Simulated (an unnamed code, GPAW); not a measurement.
## Te2Mo (model structure) sheet: optical absorption

A sheet has no bulk dielectric constant, so the results for Te2Mo (model structure) are given per area. The cell was made here by substitution or stacking, whether or not such a phase is known. The cell is first relaxed with the unnamed code.

Program: GPAW 26.7.0. Level of theory: DFT, revPBE, plane-wave PAW (GPAW data sets), scalar-relativistic, RPA, optical limit. Results are calculated unless marked as measured.

This is a report of a sequence of runs, with most program output left out.

## 1. Starting point

The cell holds 3 atoms: 2 Te and 1 Mo. Its edges and angles: a = 3.502 Å, b = 3.502 Å, c = 30.855 Å, α = 90.0°, β = 90.0°, γ = 120.0°. All W replaced by Mo in a single layer of Te2W. Vacuum lies along c. The height across the vacuum is the one that the program set for its solve, not the one typed.

## 2. Relaxation

The structure was built or cut out here, so it is relaxed before any spectrum is computed.

This step: DFT, revPBE, plane-wave PAW, default files, scalar-relativistic, relaxation (unnamed code).

input.yaml

```yaml
crystal:
  lattice:
    - [3.5020648309, -2.9e-09, 0.0]
    - [-1.7510324129, 3.0328771107, 0.0]
    - [0.0, 0.0, 19.58657358]
  atoms:
    - { symbol: Te, position: [0.0, 0.0, 0.59005189] }
    - { symbol: Te, position: [0.0, 0.0, 0.40994811] }
    - { symbol: Mo, position: [0.6666666667, 0.3333333333, 0.5] }
  periodic: [true, true, false]
kpoints:
  mp_grid: { grid: [7, 7, 1] }
scf:
  occupations: { method: fermi_dirac, width: 0.05 }
hamiltonian:
  xc: revpbe
output:
  forces: true
  stress: true
relax:
  f_tol: 0.02
  max_steps: 50
  cell: {}
```

Launch:

```bash
> dft run input.yaml --threads 1 --pin off --max-ram 4096MiB --backend cpu --events-out ev --progress --plain --runs-dir out
```

It took 33 s on 1 thread of Arm Neoverse V2, shared host; peak memory 0.46 GiB.

With the open boundary the program solves in a cell lengthened to 30.9 Å along the normal; volumes below are of that cell.

Relaxation path:

```csv
step,energy less that of the first step (eV),largest force component (eV/Å),volume (Å³)
1,0.0000,1.0646,327.72
2,0.1115,1.4746,336.38
3,-0.1074,0.1662,343.32
4,-0.1096,0.0095,343.11
5,-0.1097,0.0002,342.68
6*,-0.1103,0.0001,342.68
```

Relaxation steps marked * repeat the geometry before them on a plane-wave basis chosen anew for their cell, so energy and pressure can jump there. Relaxation step 2 was tried and not accepted.

The run keeps the 12 symmetry operations that it works with, so distortions that break them were not tested.

```
cell as run  before  after  change
      a (Å)   3.502  3.581  +2.3 %
      b (Å)   3.502  3.581  +2.3 %
```

The atoms that moved most (Å, along periodic axes as changes of fractional coordinates times the final cell, across vacuum about the mean position):

```csv
atom,dx,dy,dz,length
Te2,0.000,0.000,-0.044,0.044
Te1,0.000,0.000,0.044,0.044
```

Final coordinates:

```xyz
3
Lattice="3.5811 0.0000 0.0000 -1.7905 3.1013 0.0000 0.0000 0.0000 30.8552" Properties=species:S:1:pos:R:3
Te    0.0000    0.0000   11.6011
Te    0.0000    0.0000    7.9854
Mo    1.7905    1.0338    9.7933
```

The relaxation ends with a largest force component of 5.5e-5 eV/Å.

## 3. Ground state

The self-consistent density comes first; it also tells whether there is a gap, which decides the occupations and the need for a Drude term.

This step: DFT, revPBE, plane-wave PAW (GPAW data sets), scalar-relativistic, ground state (GPAW 26.7.0).

The cell differs from the one that the last finished run ended in (c 30.855 → 19.587 Å).

gs.py

```python
from ase import Atoms
from ase.dft.bandgap import bandgap
from gpaw import GPAW, PW, FermiDirac

atoms = Atoms(['Te', 'Te', 'Mo'],
              cell=[[3.581084940883, -0.000000002972, 0.000000000000],
                    [-1.790542467868, 3.101310533401, 0.000000000000],
                    [0.000000000000, 0.000000000000, 19.586573580000]],
              scaled_positions=[[1.000000000000, 1.000000000000, 0.592300438900],
                                [1.000000000000, 1.000000000000, 0.407699561100],
                                [0.666666666667, 0.333333333333, 0.500000000000]],
              pbc=[True, True, False])
atoms.calc = GPAW(mode=PW(500), xc='revPBE', kpts={'size': (7, 7, 1), 'gamma': True},
                  occupations=FermiDirac(0.05), maxiter=150, txt='gs.txt')
print('energy (eV)', atoms.get_potential_energy())
print('Fermi level (eV)', atoms.calc.get_fermi_level())
print('valence electrons', atoms.calc.get_number_of_electrons())
print('gap (eV)', bandgap(atoms.calc, output=None)[0])
print('direct gap (eV)', bandgap(atoms.calc, direct=True, output=None)[0])
atoms.calc.write('gs.gpw')
```

Launch:

```bash
> OMP_NUM_THREADS=1 python gs.py
```

This step gave:

* energy: -17.50 eV
* Fermi energy: 0.1493 eV
* gap on the k-mesh: 1.331 eV
* direct gap on the mesh: 1.331 eV
* electrons: 26

There is a gap, 1.33 eV on this mesh (points off the mesh can give less), so no carriers' term is needed.

## 4. Bands for the response

The response needs many more empty bands than the density does.

This step: DFT, revPBE, plane-wave PAW (GPAW data sets), scalar-relativistic, bands at fixed density (GPAW 26.7.0).

nscf.py

```python
from ase.dft.bandgap import bandgap
from gpaw import GPAW, FermiDirac

calc = GPAW('gs.gpw').fixed_density(kpts={'size': (24, 24, 1), 'gamma': True}, nbands=56, convergence={'bands': 50},
                                    occupations=FermiDirac(0.001), txt='nscf.txt')
print('gap (eV)', bandgap(calc, output=None)[0])
print('direct gap (eV)', bandgap(calc, direct=True, output=None)[0])
print('top band over the Fermi level (eV)', min(calc.get_eigenvalues(kpt=k)[49] for k in range(len(calc.get_ibz_k_points()))) - calc.get_fermi_level())
calc.write('full.gpw', mode='all')
```

Launch:

```bash
> OMP_NUM_THREADS=1 python nscf.py
```

This step gave:

```
gap on the k-mesh      : 1.019 eV
direct gap on the mesh : 1.019 eV
```

## 5. Dielectric function, RPA

Local fields let the induced charge screen the field inside the cell, which as a rule lowers ε, most along directions where the density is uneven.

This step: DFT, revPBE, plane-wave PAW (GPAW data sets), scalar-relativistic, RPA, optical limit (GPAW 26.7.0).

df.py

```python
from gpaw.response.df import DielectricFunction

df = DielectricFunction('full.gpw', frequencies={'type': 'nonlinear', 'domega0': 0.03, 'omega2': 8},
                        ecut=80,
                        eta=0.2,
                        nbands=50,
                        truncation='2D',
                        txt='df.txt')
for direction in ['x', 'z']:
    df.get_polarizability(xc='RPA', direction=direction, filename=f'df_{direction}.csv')
```

Launch:

```bash
> OMP_NUM_THREADS=1 python df.py
```

Read-outs, printed or worked out from the files:

* static polarisability along x: 9.162 Å
* strongest absorbance peak: 2.964 eV
* peak absorbance: 17.41 %

Some rows of df_x.csv (energy; Re and Im without local fields; Re and Im with them):

```text
0.000000, 9.991572, 0.000000, 9.162260, 0.000000
0.460735, 10.436216, 0.461459, 9.539224, 0.385515
0.943989, 12.112260, 2.207986, 10.972512, 1.737711
1.451455, 11.939259, 5.966251, 11.346227, 4.838993
1.984998, 7.544846, 8.271550, 7.734096, 8.122067
2.546682, 7.446895, 9.616400, 6.997442, 9.262060
3.138794, 1.592975, 10.342798, 1.172804, 10.381720
3.763875, -0.951017, 7.827635, -1.081732, 6.894672
4.424758, -0.604731, 6.910473, -0.324004, 5.883443
5.124608, -4.008466, 4.503844, -3.438267, 4.945871
5.866977, -1.975934, 2.187725, -1.963703, 2.297930
6.655862, -0.694763, 1.768389, -0.887959, 1.762368
7.495775, 0.396464, 2.192014, 0.114731, 1.820148
8.391833, -0.691727, 3.819466, -0.420917, 3.244993
9.349861, -1.750197, 2.548076, -1.476167, 2.359672
10.376517, -1.591747, 1.457988, -1.414406, 1.330153
11.479449, -1.319320, 1.059938, -1.210143, 0.961215
12.667487, -1.320896, 0.886484, -1.092499, 0.822945
13.950874, -1.140677, 0.614721, -0.919164, 0.565179
15.341572, -1.001484, 0.357624, -0.835362, 0.563759
```

The absorbance of the free sheet, E ∥ x has structure finer than the step of the table below, so its rows give means over 0.5 eV, whole bins alone (the curve runs from 0 to 16.4 eV). Peaks (eV: height): 2.98: 17.4, 4.89: 16.9, 8.39: 14.7.

Values under the direct gap are tails of Lorentzian lines. The absorbance of the free sheet, E ∥ x by photon energy; means over each step:

| photon energy (eV) | absorbance of the free sheet, E ∥ x (%) |
| --- | --- |
| 0.5 | 0.166 |
| 1.0 | 1.43 |
| 1.5 | 5.09 |
| 2.0 | 9.38 |
| 2.5 | 12.7 |
| 3.0 | 17.0 |
| 3.5 | 15.6 |
| 4.0 | 13.2 |
| 4.5 | 14.6 |
| 5.0 | 15.2 |
| 5.5 | 9.29 |
| 6.0 | 7.39 |
| 6.5 | 6.77 |
| 7.0 | 6.74 |
| 7.5 | 8.13 |
| 8.0 | 11.5 |
| 8.5 | 14.3 |
| 9.0 | 13.0 |
| 9.5 | 11.6 |
| 10.0 | 9.53 |
| 10.5 | 8.19 |
| 11.0 | 7.92 |
| 11.5 | 6.69 |
| 12.0 | 6.87 |
| 12.5 | 6.36 |
| 13.0 | 5.83 |
| 13.5 | 5.31 |
| 14.0 | 4.71 |
| 14.5 | 4.58 |
| 15.0 | 5.31 |
| 15.5 | 4.92 |
| 16.0 | 4.25 |

Values under the direct gap are tails of Lorentzian lines. Im polarisability per area against photon energy; read off at these points:

```
photon energy (eV)  E ∥ x (Å)  E ∥ z (Å)
              0.00          0          0
              0.50      0.433     4.9e-4
              1.00       2.11    0.00103
              1.50       5.29    0.00176
              2.00       8.09    0.00333
              2.50       8.86    0.00870
              2.90       11.4     0.0116
              3.00       11.1     0.0116
              3.50       8.36     0.0138
              4.00       5.97     0.0190
              4.50       5.98     0.0203
              4.84       6.65     0.0332
              5.00       5.98     0.0474
              5.50       2.84     0.0605
              6.00       2.10     0.0678
              6.50       1.76     0.0728
              7.00       1.61     0.0706
              7.50       1.83     0.0923
              8.00       2.49      0.101
              8.39       3.24      0.100
              8.50       3.15      0.100
              9.00       2.61      0.102
              9.50       2.20      0.132
             10.00       1.69      0.141
             10.50       1.32      0.122
             11.00       1.25      0.138
             11.50      0.961      0.188
             12.00      0.977      0.185
             12.50      0.855      0.188
             13.00      0.742      0.233
             13.50      0.666      0.245
             14.00      0.561      0.256
             14.50      0.502      0.269
             15.00      0.594      0.313
             15.50      0.524      0.331
             16.00      0.430      0.408
```

The Re polarisability per area by photon energy:

```
photon energy (eV)  E ∥ x (Å)  E ∥ z (Å)
                 0       9.16      0.462
                 1       11.1      0.465
                 2       7.68      0.473
                 3       2.29      0.482
                 4     -0.942      0.496
                 5      -2.98      0.532
                 6      -1.83      0.520
                 7     -0.642      0.527
                 8      0.129      0.529
                 9      -1.30      0.557
                10      -1.64      0.554
                11      -1.41      0.614
                12      -1.14      0.603
                13      -1.06      0.659
                14     -0.914      0.678
                15     -0.785      0.723
                16     -0.799      0.851
```

## 6. Results

| Item | Value |
| --- | --- |
| static polarisability along x | 9.16 Å |
| strongest absorbance peak | 2.96 eV |
| peak absorbance | 17.4 % |

What this shows: At this level (revPBE, RPA) the Te2Mo sheet has a static in-plane polarisability of 9.16 Å and absorbs 10.4 % of green light at normal incidence. In the base run the highest peak of the absorbance is 17.4 % of normally incident light, at 2.96 eV (E ∥ x, up to 16 eV). On the mesh the gap is 1.02 eV and the least direct gap 1.02 eV. Excitons and phonon-assisted transitions are missing; revPBE gaps are as a rule too small, which pulls the onset down and the polarisability up. Spin-orbit coupling is left out although heavy atoms are present. The sum runs over mesh points, so small or evenly spaced maxima can still be ripples of the mesh. The curves end at 16 eV, about where the summed bands run out. GPAW gives the polarisability directly, with the Coulomb interaction cut off across the sheet. In this version of GPAW the matrix elements of the optical limit are incomplete, which can lower ε − 1 by up to a tenth where first-row anions or d states rule, and shift it by more in d metals.

[Machine, clock and banner lines and Python warnings are left out of the logs.]

[Logs are printed without paths, hosts, clocks, repeated set-up lines and the standing remarks that a program may print on its own settings, such as how far it seeks lower states.]

[Hosts, paths, dates, database ids (printed as entryN), source tags and the programs' standing remarks are cut or masked in the printed files.]
